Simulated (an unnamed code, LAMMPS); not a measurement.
## How settings change the result for glassy 46SiO2-16Al2O3-16BaO-16Li2O-5Sc2O3 (mol %) (121 atoms)

One fixed geometry of glassy 46SiO2-16Al2O3-16BaO-16Li2O-5Sc2O3 (mol %) (121 atoms) is solved on a ladder of settings. A setting counts as converged where the r.m.s. difference of forces stays under 1 % of the r.m.s. force.

Program: the unnamed code. Level of theory: Kohn-Sham DFT, PBE, PAW (set soft_2), plane waves. Results are calculated unless marked as measured.

## (1) The starting structure

The cell holds 121 atoms: 17 Si, 12 Al, 6 Ba, 12 Li, 4 Sc and 70 O. Cell: a = 11.530 Å, b = 11.530 Å, c = 11.530 Å, α = 90.0°, β = 90.0°, γ = 90.0°. 121 atoms (17 Si, 12 Al, 6 Ba, 12 Li, 4 Sc, 70 O) placed at random at 3.16 g/cm³, melted at 4000 K for 10 ps at fixed volume with the Morse and Coulomb pair potential with partial charges (Pedone, Malavasi, Menziani, Cormack and Segre, J. Phys. Chem. B 110, 11780 (2006)). Quenched from 4000 K to 300 K at 300 K/ps and fixed volume, held 10 ps at zero pressure, then minimised at fixed cell.

What the set-up can't give: The quench rate of 300 K/ps far exceeds what a furnace or splat quench reaches, so expect more defects and frozen-in strain than in a real sample. The starting topology of bonds comes from the classical model, and needn't be the one that DFT or experiment would give. Only the Γ point is sampled in the main run, in a cell whose shortest periodic width is 12 Å. The levels lack spin–orbit coupling, which is large for the heavy elements here.

## (2) How the cell was made

A classical potential makes the cell.

This step: classical MD, Morse and Coulomb pair potential with partial charges (Pedone, Malavasi, Menziani, Cormack and Segre, J. Phys. Chem. B 110, 11780 (2006)) (LAMMPS 22 Jul 2025 - Update 4).

The input, in.lmp:

```
# melt-quench of Si17Al12Ba6Li12Sc4O70
units metal
atom_style charge
boundary p p p
region box block 0 11.6490 0 11.6490 0 11.6490
create_box 6 box
mass 1 28.0850   # Si
mass 2 26.9815   # Al
mass 3 137.3270   # Ba
mass 4 6.9400   # Li
mass 5 44.9559   # Sc
mass 6 15.9990   # O
create_atoms 1 random 17 200049 NULL overlap 1.5 maxtry 2000
create_atoms 2 random 12 200056 NULL overlap 1.5 maxtry 2000
create_atoms 3 random 6 200063 NULL overlap 1.5 maxtry 2000
create_atoms 4 random 12 200070 NULL overlap 1.5 maxtry 2000
create_atoms 5 random 4 200077 NULL overlap 1.5 maxtry 2000
create_atoms 6 random 70 200084 NULL overlap 1.5 maxtry 2000
pair_style hybrid/overlay pedone 5.5 coul/long 8.0
pair_coeff * * coul/long
pair_coeff 1 6 pedone 0.340554 2.006700 2.100000 1   # Si-O
pair_coeff 2 6 pedone 0.361581 1.900442 2.164818 0.9   # Al-O
pair_coeff 3 6 pedone 0.065011 1.547596 3.393410 5   # Ba-O
pair_coeff 4 6 pedone 0.001114 3.429506 2.681360 1   # Li-O
pair_coeff 5 6 pedone 0.000333 3.144445 3.200000 2.6   # Sc-O
pair_coeff 6 6 pedone 0.042395 1.379316 3.618701 22   # O-O
set type 1 charge 2.4
set type 2 charge 1.8
set type 3 charge 1.2
set type 4 charge 0.6
set type 5 charge 1.8
set type 6 charge -1.2
kspace_style pppm 1.0e-4
neigh_modify delay 0 every 1 check yes
# [... 22 lines left out ...]
thermo 1666
fix md all npt temp 300 300 0.2 iso 0 0 2
run 5000 post no
unfix md
thermo 100
min_style cg
minimize 0 1e-3 2000 20000
write_dump all custom glass.dump id type xs ys zs modify sort id
```

Run with:

```sh
$ lmp -in in.lmp -log none -nocite
```

Numbers of over 12 decimals in the logs are rounded to 6 here.

Output:

```text
LAMMPS (22 Jul 2025 - Update 4)
Created orthogonal box = (0 0 0) to (11.649 11.649 11.649)
Created 17 atoms
Created 12 atoms
Created 6 atoms
Created 12 atoms
Created 4 atoms
Created 70 atoms
PPPM initialization ...
  G vector (1/distance) = 0.37613258
  grid = 12 12 12
  estimated relative force accuracy = 7.0068951e-05
   Step          Time           Temp          PotEng         Press         Density
         0   0              0             -1.1753463      807404.58      3.1600395
        93   0.186          0             -12.971447     -13666.643      3.1600395
Minimization stats:
  Stopping criterion = energy tolerance
  Energy initial, next-to-last, final =
      -1.1753462799436  -12.9701671851121  -12.9714468132582
  Force two-norm initial, final = 338.66629 2.5563718
  Iterations, force evaluations = 93 122
   Step          Time           Temp          PotEng         Press         Density
[... 12 lines left out ...]
[... 1 line left out ...]
   Step          Time           Temp          PotEng         Press         Density
[... 12 lines left out ...]
   Step          Time           Temp          PotEng         Press         Density
[... 3 lines left out ...]
     16660   33.32          317.73006     -13.045628      4026.1253      3.2794146
     17167   34.334         327.59005     -13.042941      3040.5644      3.258652
   Step          Time           Temp          PotEng         Press         Density
     17167   34.334         327.59005     -13.042942      3039.7076      3.258652
     17191   34.382         327.59005     -13.086089     -3806.8569      3.258652
Minimization stats:
  Stopping criterion = linesearch alpha is zero
  Energy initial, next-to-last, final =
     -13.0429424344055   -13.086089138481   -13.086089138481
  Force two-norm initial, final = 14.776014 0.36103673
  Iterations, force evaluations = 24 77
```

## (3) Plane-wave single point

This run is the reference for what follows, at a cutoff of 420 eV.

The input, input.yaml:

```yaml
crystal:
  lattice:
    - [11.53029, 0.0, 0.0]
    - [0.0, 11.53029, 0.0]
    - [0.0, 0.0, 11.53029]
  atoms:
    - { symbol: Si, position: [0.96547, 0.47165, 0.8637] }
    - { symbol: Si, position: [0.46311, 0.29292, 0.70025] }
    - { symbol: Si, position: [0.75772, 0.01095, 0.13509] }
    - { symbol: Si, position: [0.53306, 0.86035, 0.18243] }
    - { symbol: Si, position: [0.4285, 0.61036, 0.89685] }
    - { symbol: Si, position: [0.58448, 0.96045, 0.87154] }
    - { symbol: Si, position: [0.31116, 0.19605, 0.11695] }
    - { symbol: Si, position: [0.6797, 0.19109, 0.58786] }
    - { symbol: Si, position: [0.81575, 0.02793, 0.76098] }
    - { symbol: Si, position: [0.10166, 0.75596, 0.21248] }
    - { symbol: Si, position: [0.44527, 0.9082, 0.63894] }
    - { symbol: Si, position: [0.98134, 0.87863, 0.59154] }
    - { symbol: Si, position: [0.88696, 0.78567, 0.04971] }
    - { symbol: Si, position: [0.06786, 0.16025, 0.18923] }
    - { symbol: Si, position: [0.7976, 0.38959, 0.46308] }
    - { symbol: Si, position: [0.63152, 0.38768, 0.89836] }
    - { symbol: Si, position: [0.60604, 0.84782, 0.42784] }
    - { symbol: Al, position: [0.62322, 0.42746, 0.2628] }
    - { symbol: Al, position: [0.05922, 0.19534, 0.45739] }
    - { symbol: Al, position: [0.30349, 0.11065, 0.85529] }
    - { symbol: Al, position: [0.20662, 0.0402, 0.623] }
    - { symbol: Al, position: [0.38931, 0.85363, 0.97135] }
    - { symbol: Al, position: [0.64557, 0.62178, 0.06648] }
    - { symbol: Al, position: [0.24586, 0.37435, 0.53772] }
    - { symbol: Al, position: [0.78838, 0.24172, 0.23862] }
    - { symbol: Al, position: [0.34005, 0.4107, 0.28622] }
    - { symbol: Al, position: [0.21405, 0.60198, 0.38411] }
    - { symbol: Al, position: [0.85838, 0.47148, 0.12515] }
    - { symbol: Al, position: [0.0647, 0.40926, 0.29115] }
    - { symbol: Ba, position: [0.85449, 0.67928, 0.3685] }
    - { symbol: Ba, position: [0.17484, 0.48431, 0.04317] }
    - { symbol: Ba, position: [0.46897, 0.57493, 0.56869] }
    [... 83 atom lines left out ...]
    - { symbol: O, position: [0.74352, 0.3081, 0.88448] }
    - { symbol: O, position: [0.639, 0.27714, 0.22319] }
    - { symbol: O, position: [0.68464, 0.44422, 0.39936] }
    - { symbol: O, position: [0.02012, 0.12842, 0.31831] }
    - { symbol: O, position: [0.10523, 0.69432, 0.34056] }
    - { symbol: O, position: [0.18103, 0.11571, 0.49605] }
kpoints:
  mp_grid: { grid: [1, 1, 1] }
hamiltonian:
  xc: pbe
scf:
  occupations: { method: fixed }
output:
  forces: true
  stress: true
  populations: true
  dos:
    method: { smearing: { sigma: 0.15 } }
    de: 0.1
    projected: { site_lists: { Al: [Al], Ba: [Ba], Li: [Li], O: [O], Sc: [Sc] } }
  eigenvalues: true
  write_density: true
  write_potential: true
  volumetric_format: npy
```

Run with:

```sh
$ dft run input.yaml --threads 4 --pin off --max-ram 8192MiB --backend cpu --events-out ev --progress --plain --runs-dir out
```

Output:

```text
Engine: dft, aarch64-unknown-linux-gnu
Pseudopotentials: kind: paw
Pseudopotential: Si, paw, valence charge 4, recommended cutoff 420 eV (normal), Si.paw
Pseudopotential: Al, paw, valence charge 3, recommended cutoff 420 eV (normal), Al.paw
Pseudopotential: Ba, paw, valence charge 10, recommended cutoff 420 eV (normal), Ba.paw
Pseudopotential: Li, paw, valence charge 3, recommended cutoff 420 eV (normal), Li.paw
Pseudopotential: Sc, paw, valence charge 11, recommended cutoff 420 eV (normal), Sc.paw
Pseudopotential: O, paw, valence charge 6, recommended cutoff 420 eV (normal), O.paw
[... 5 lines on functional and potentials left out ...]
Crystal: 121 atoms, lattice volume = 1532.924 Å³
Basis set: ecut = 420 eV, 30047 PW (Γ), exchange–correlation on 160×160×160 points (8 copies of the dense FFT grid, shifted against one another)
Bands: 453, of which v1, the nominal top of the filled ones, is band 332 counted from 1 (331 counted from 0)
Symmetry: 1 space group operations
Space group: P1 (ITA 1), of the structure as read, at distance tolerance 1.2e-4 Å
k-points: 1
[... 13 lines on functional and potentials left out ...]
Initial density: superposition of atomic densities (neutral atoms: chi_scale 0, normalization atom), corrected by the library's trained network
Initial wavefunctions: pseudopotential atomic-orbital guess
Functional: x = pbe(κ = 0.804, μ = 0.219515), c = pbe(β = 0.066725)
SCF iter   1: F=—  HF=-103833.038511 eV  |F-HF|=—  |Δ(HF+E_count)|=         —  Δρ=2.11e-3  dr2=8.81e-2  ethr=1.77e-3  ⟨swp⟩=4.0  Hψ=1711  notcnv=0  defer=113
preconditioner: auto → Resta (q_TF=auto, 2.373 Å⁻¹)  ε∞=3.6  [insulator: Δε(μ)=3.580 eV  Ē_g=14.324 eV  n_scr=340 (ndim 8)  ℏωp=23.2 eV  f_vac=0.072  ε∞_Penn≈3.6]
SCF iter   2: F=—  HF=-103833.034460 eV  |F-HF|=—  |Δ(HF+E_count)|=   4.05e-3  Δρ=1.11e-3  dr2=2.14e-2  ethr=1.33e-5  ⟨swp⟩=2.0  Hψ=724  notcnv=0  defer=119
SCF iter   3: F=—  HF=-103833.038316 eV  |F-HF|=—  |Δ(HF+E_count)|=   3.86e-3  Δρ=4.87e-4  dr2=5.75e-3  ethr=3.22e-6  ⟨swp⟩=2.0  Hψ=573  notcnv=0  defer=119
SCF iter   4: F=—  HF=-103833.038676 eV  |F-HF|=—  |Δ(HF+E_count)|=   3.59e-4  Δρ=1.45e-4  dr2=4.73e-4  ethr=8.66e-7  ⟨swp⟩=2.0  Hψ=576  notcnv=0  defer=119
SCF iter   5: F=—  HF=-103833.038859 eV  |F-HF|=—  |Δ(HF+E_count)|=   1.83e-4  Δρ=8.99e-5  dr2=1.24e-4  ethr=7.12e-8  ⟨swp⟩=2.0  Hψ=578  notcnv=0  defer=117
SCF iter   6: F=—  HF=-103833.038864 eV  |F-HF|=—  |Δ(HF+E_count)|=   5.07e-6  Δρ=3.93e-5  dr2=2.48e-5  ethr=1.87e-8  ⟨swp⟩=2.0  Hψ=624  notcnv=0  defer=116
SCF iter   7: F=—  HF=-103833.038579 eV  |F-HF|=—  |Δ(HF+E_count)|=   2.85e-4  Δρ=1.41e-5  dr2=3.86e-6  ethr=3.73e-9  ⟨swp⟩=2.0  Hψ=781  notcnv=0  defer=115
SCF iter   8: F=—  HF=-103833.038583 eV  |F-HF|=—  |Δ(HF+E_count)|=   3.75e-6  Δρ=1.18e-5  dr2=2.04e-6  ethr=5.82e-10  ⟨swp⟩=2.0  Hψ=667  notcnv=0  defer=115
SCF iter   9: F=—  HF=-103833.038583 eV  |F-HF|=—  |Δ(HF+E_count)|=   3.63e-7  Δρ=3.26e-6  dr2=1.91e-7  ethr=3.07e-10  ⟨swp⟩=2.0  Hψ=568  notcnv=0  defer=115
SCF iter  10: F=-103833.038583 eV  HF=-103833.038583 eV  |F-HF|=2.58e-8  |Δ(HF+E_count)|=   1.48e-7  Δρ=1.49e-6  dr2=3.93e-8  ethr=1.51e-11  ⟨swp⟩=25.0  Hψ=4394  notcnv=0
SCF 1 converged in 10 iterations: F = -103833.038583 eV  dr2 = 3.93e-8
  greatest PAW one-centre occupation: 1.000 electrons in one spin orbital (limit 2), on the Li atom at site 42 (counted from 0), in its partial waves of l = 0
SCF converged after 10 iterations
Free energy (F): -103833.038583 eV
Harris-Foulkes:  -103833.038583 eV  (|F-HF|=2.58e-8)
Internal energy: -103833.038583 eV  (E = F + TS)
E sigma→0 (E₀):  -103833.038583 eV
Fermi energy:    5.336649 eV
--- Per-component energies (eV) ---
  E_band       = -3224.308737
  E_kinetic    = 15907.057519
  E_local      = -41836.672466  (includes V_loc(G=0)·N_el)
  E_nonlocal   = 4163.244265
  E_hartree    = 15685.471962
  E_xc         = -8232.114305
  E_vxc        = -9356.316278  (∫ρ·V_xc dr)
  E_paw        = -60871.987547  (= ΣΔE_a)
  E_vpaw       = -3472.738649  (= ΣTr[D̂ρ^β])
  E_aug_tail   = 0.177871  (compensation charges beyond the density's cutoff)
  E_ewald      = -28648.215882
  E_smearing   = -0.000000  (= −TS)
  E_closure    = 0.000000  (closes the sum)
  Σ components = -103833.038583   (vs F -103833.038583, Δ=0.00e0)
--- Forces (eV/Å), atoms counted from 1 ---
  atom   1  Si    -0.19148997    -0.66489501     0.53343321
  atom   2  Si     1.50651470     0.14030821     0.85451584
  atom   3  Si    -1.07355887    -0.16070818    -0.29236055
  atom   4  Si     1.43700095    -0.28254388     0.31360935
  atom   5  Si     0.49072273    -0.38737689     0.42722833
  atom   6  Si    -0.21018001    -0.17202723    -0.07047131
  atom   7  Si    -0.26445355     0.42349498     0.05069848
  atom   8  Si     0.90469458     0.25875559     0.05377668
  atom   9  Si    -0.77847226     0.02533137    -0.88204128
  atom  10  Si     0.48462471     0.13514297    -0.04584640
  atom  11  Si     0.31527120    -0.75612846    -0.60548426
  atom  12  Si    -0.36160704     1.39213306     0.58561374
  atom  13  Si     0.42469276     0.39842608     0.19085060
  atom  14  Si     0.11187553     1.79148947     0.14257146
[...]
atom 120  O     -1.70688276     0.00585742     1.12265249
  atom 121  O      1.22790712    -0.51208804    -0.77297258
  max |Σ_I F_I| component: 3.83e-5 eV/Å
--- Stress (GPa, compression-positive) ---
        4.781292      -1.246309       0.122849
       -1.246307       6.392830      -0.396002
        0.122851      -0.396011       5.555754
  P = ⅓ Tr σ = 5.5766 GPa (55.766 kbar)
--- Band table (eV) ---
  k-point 0: bands = ["-43.4728", "-43.1118", "-42.9828", "-42.8625", [... 437 levels ...], "14.3365", "14.3504", "14.3870", "14.3910", "14.4220", "14.4491", "14.4672", "14.4994", "14.5192", "14.5371", "14.5441", "14.5695"]
--- Löwdin populations: 121 sites ---
  site symbol       q [e]
     0     Si      2.4109
     1     Si      2.3014
     2     Si      2.2715
[...]
120      O      6.9399
  spilling = 0.011127 (of n_electrons = 664.000000)
```

Wall time 37 s (4 threads of Arm Neoverse V2, shared host); peak memory 2.3 GiB.

The run gave:

- free energy: -103833.0386 eV
- free energy per atom: -858.1243 eV/atom
- SCF cycles: 10
- pressure: 5.577 GPa
- r.m.s. force component: 0.8993 eV/Å
- longest force: 3.328 eV/Å
- Fermi energy: 5.337 eV
- gap (highest filled to lowest empty level): 3.503 eV
- spilling of the projection: 0.01113

The r.m.s. force component of 0.90 eV/Å and the pressure of 5.6 GPa set the scale for the differences below.

## (4) Cutoff 500 eV

The basis is enlarged, to see how much basis error the reference still holds. It goes from 420 to 500 eV.

Changes to input.yaml since step 3:

```diff
@@ -22,4 +22,3 @@
   eigenvalues: true
-  write_density: true
-  write_potential: true
-  volumetric_format: npy
+basis:
+  ecutwfc: "500 eV"
```

Output:

```text
[...]
Crystal: 121 atoms, lattice volume = 1532.924 Å³
Basis set: ecut = 500 eV, 38911 PW (Γ), exchange–correlation on 180×180×180 points (8 copies of the dense FFT grid, shifted against one another)
Bands: 453, of which v1, the nominal top of the filled ones, is band 332 counted from 1 (331 counted from 0)
Symmetry: 1 space group operations
[...]
k-points: 1
[...]
SCF iter   1: F=—  HF=-103833.387874 eV  |F-HF|=—  |Δ(HF+E_count)|=         —  Δρ=2.31e-3  dr2=9.05e-2  ethr=1.77e-3  ⟨swp⟩=4.0  Hψ=1711  notcnv=0  defer=113
[...]
SCF iter   9: F=—  HF=-103833.384934 eV  |F-HF|=—  |Δ(HF+E_count)|=   7.58e-7  Δρ=2.66e-6  dr2=1.54e-7  ethr=2.85e-10  ⟨swp⟩=2.0  Hψ=569  notcnv=0  defer=115
SCF iter  10: F=-103833.384934 eV  HF=-103833.384934 eV  |F-HF|=1.37e-8  |Δ(HF+E_count)|=   2.08e-7  Δρ=1.58e-6  dr2=4.04e-8  ethr=1.51e-11  ⟨swp⟩=21.0  Hψ=3313  notcnv=0
SCF 1 converged in 10 iterations: F = -103833.384934 eV  dr2 = 4.04e-8
[...]
SCF converged after 10 iterations
Free energy (F): -103833.384934 eV
[...]
Internal energy: -103833.384934 eV  (E = F + TS)
E sigma→0 (E₀):  -103833.384934 eV
Fermi energy:    5.336762 eV
[...]
Σ components = -103833.384934   (vs F -103833.384934, Δ=0.00e0)
--- Forces (eV/Å), atoms counted from 1 ---
  atom   1  Si    -0.19192709    -0.66477787     0.53337102
  atom   2  Si     1.50613434     0.14044438     0.85456425
  atom   3  Si    -1.07321205    -0.16088928    -0.29222075
  atom   4  Si     1.43692566    -0.28253842     0.31274245
[...]
atom 121  O      1.22864455    -0.51181935    -0.77369918
  max |Σ_I F_I| component: 4.79e-5 eV/Å
--- Stress (GPa, compression-positive) ---
        4.793579      -1.247104       0.122902
       -1.247102       6.405525      -0.397054
        0.122904      -0.397062       5.568604
  P = ⅓ Tr σ = 5.5892 GPa (55.892 kbar)
--- Band table (eV) ---
[...]
--- Löwdin populations: 121 sites ---
  site symbol       q [e]
     0     Si      2.4118
     1     Si      2.3023
     2     Si      2.2724
[...]
120      O      6.9388
  spilling = 0.011185 (of n_electrons = 664.000000)
```

Wall time 47 s (4 threads); peak memory 2.9 GiB; 3 min of CPU time.

Forces differ from the reference by 0.52 meV/Å r.m.s., 0.058 % of their size, well within a tolerance of 1 %; the energy by -2.9 meV/atom.

## (5) Dispersion D4

Semilocal functionals miss long-range dispersion, so a term for it is added. Such a term doesn't depend on the density, so the levels stay.

This step: Kohn-Sham DFT, PBE+D4, PAW (set soft_2), plane waves (unnamed code).

input.yaml, the sections that differ from step 4:

```yaml
hamiltonian:
  xc: pbe
  dispersion: d4
output:
  forces: true
  stress: true
  populations: intrinsic
  dos:
    method: { smearing: { sigma: 0.08 } }
    de: 0.1
    projected: { site_lists: { Al: [Al], Ba: [Ba], Li: [Li], O: [O], Sc: [Sc] } }
  eigenvalues: true
# crystal, kpoints, scf: as in step 4
# basis: removed
```

Output:

```text
[...]
Crystal: 121 atoms, lattice volume = 1532.924 Å³
Basis set: ecut = 420 eV, 30047 PW (Γ), exchange–correlation on 160×160×160 points (8 copies of the dense FFT grid, shifted against one another)
Bands: 453, of which v1, the nominal top of the filled ones, is band 332 counted from 1 (331 counted from 0)
Symmetry: 1 space group operations
[...]
k-points: 1
[...]
SCF iter   1: F=—  HF=-103854.318367 eV  |F-HF|=—  |Δ(HF+E_count)|=         —  Δρ=2.11e-3  dr2=8.81e-2  ethr=1.77e-3  ⟨swp⟩=4.0  Hψ=1711  notcnv=0  defer=113
[...]
SCF iter   9: F=—  HF=-103854.318439 eV  |F-HF|=—  |Δ(HF+E_count)|=   3.63e-7  Δρ=3.26e-6  dr2=1.91e-7  ethr=3.07e-10  ⟨swp⟩=2.0  Hψ=568  notcnv=0  defer=115
SCF iter  10: F=-103854.318439 eV  HF=-103854.318439 eV  |F-HF|=2.59e-8  |Δ(HF+E_count)|=   1.49e-7  Δρ=1.49e-6  dr2=3.93e-8  ethr=1.51e-11  ⟨swp⟩=21.0  Hψ=3164  notcnv=0
SCF 1 converged in 10 iterations: F = -103854.318439 eV  dr2 = 3.93e-8
[...]
SCF converged after 10 iterations
Free energy (F): -103854.318439 eV
[...]
Internal energy: -103854.318439 eV  (E = F + TS)
E sigma→0 (E₀):  -103854.318439 eV
Fermi energy:    5.336649 eV
[...]
Σ components = -103854.318439   (vs F -103854.318439, Δ=0.00e0)
--- Forces (eV/Å), atoms counted from 1 ---
  atom   1  Si    -0.21947852    -0.68128744     0.56117532
  atom   2  Si     1.51001394     0.10581317     0.88031072
  atom   3  Si    -1.08322782    -0.16828115    -0.30414297
  atom   4  Si     1.46752601    -0.28000295     0.28543655
[...]
atom 121  O      1.21081232    -0.49885710    -0.76109349
  max |Σ_I F_I| component: 4.08e-5 eV/Å
--- Stress (GPa, compression-positive) ---
        2.595873      -1.243650       0.114559
       -1.243648       4.188660      -0.398571
        0.114562      -0.398579       3.349111
  P = ⅓ Tr σ = 3.3779 GPa (33.779 kbar)
--- Band table (eV) ---
[...]
--- intrinsic populations: 121 sites ---
  site symbol       q [e]
     0     Si      2.4274
     1     Si      2.3173
     2     Si      2.2861
[...]
120      O      7.0275
  spilling = 0.000000 (of n_electrons = 664.000000)
```

Run time: 37 s. Hardware: 4 threads; peak memory 2.3 GiB.

Forces differ from the reference by 13 meV/Å r.m.s., 1.5 % of their size; the pressure by -2.2 GPa.

[end of part 1 of 3]

[Logs are printed without paths, hosts, clocks, repeated set-up lines and the standing remarks that a program may print on its own settings, such as how far it seeks lower states.]

[Hosts, paths, dates, database ids (printed as entryN), source tags and the programs' standing remarks are cut or masked in the printed files.]
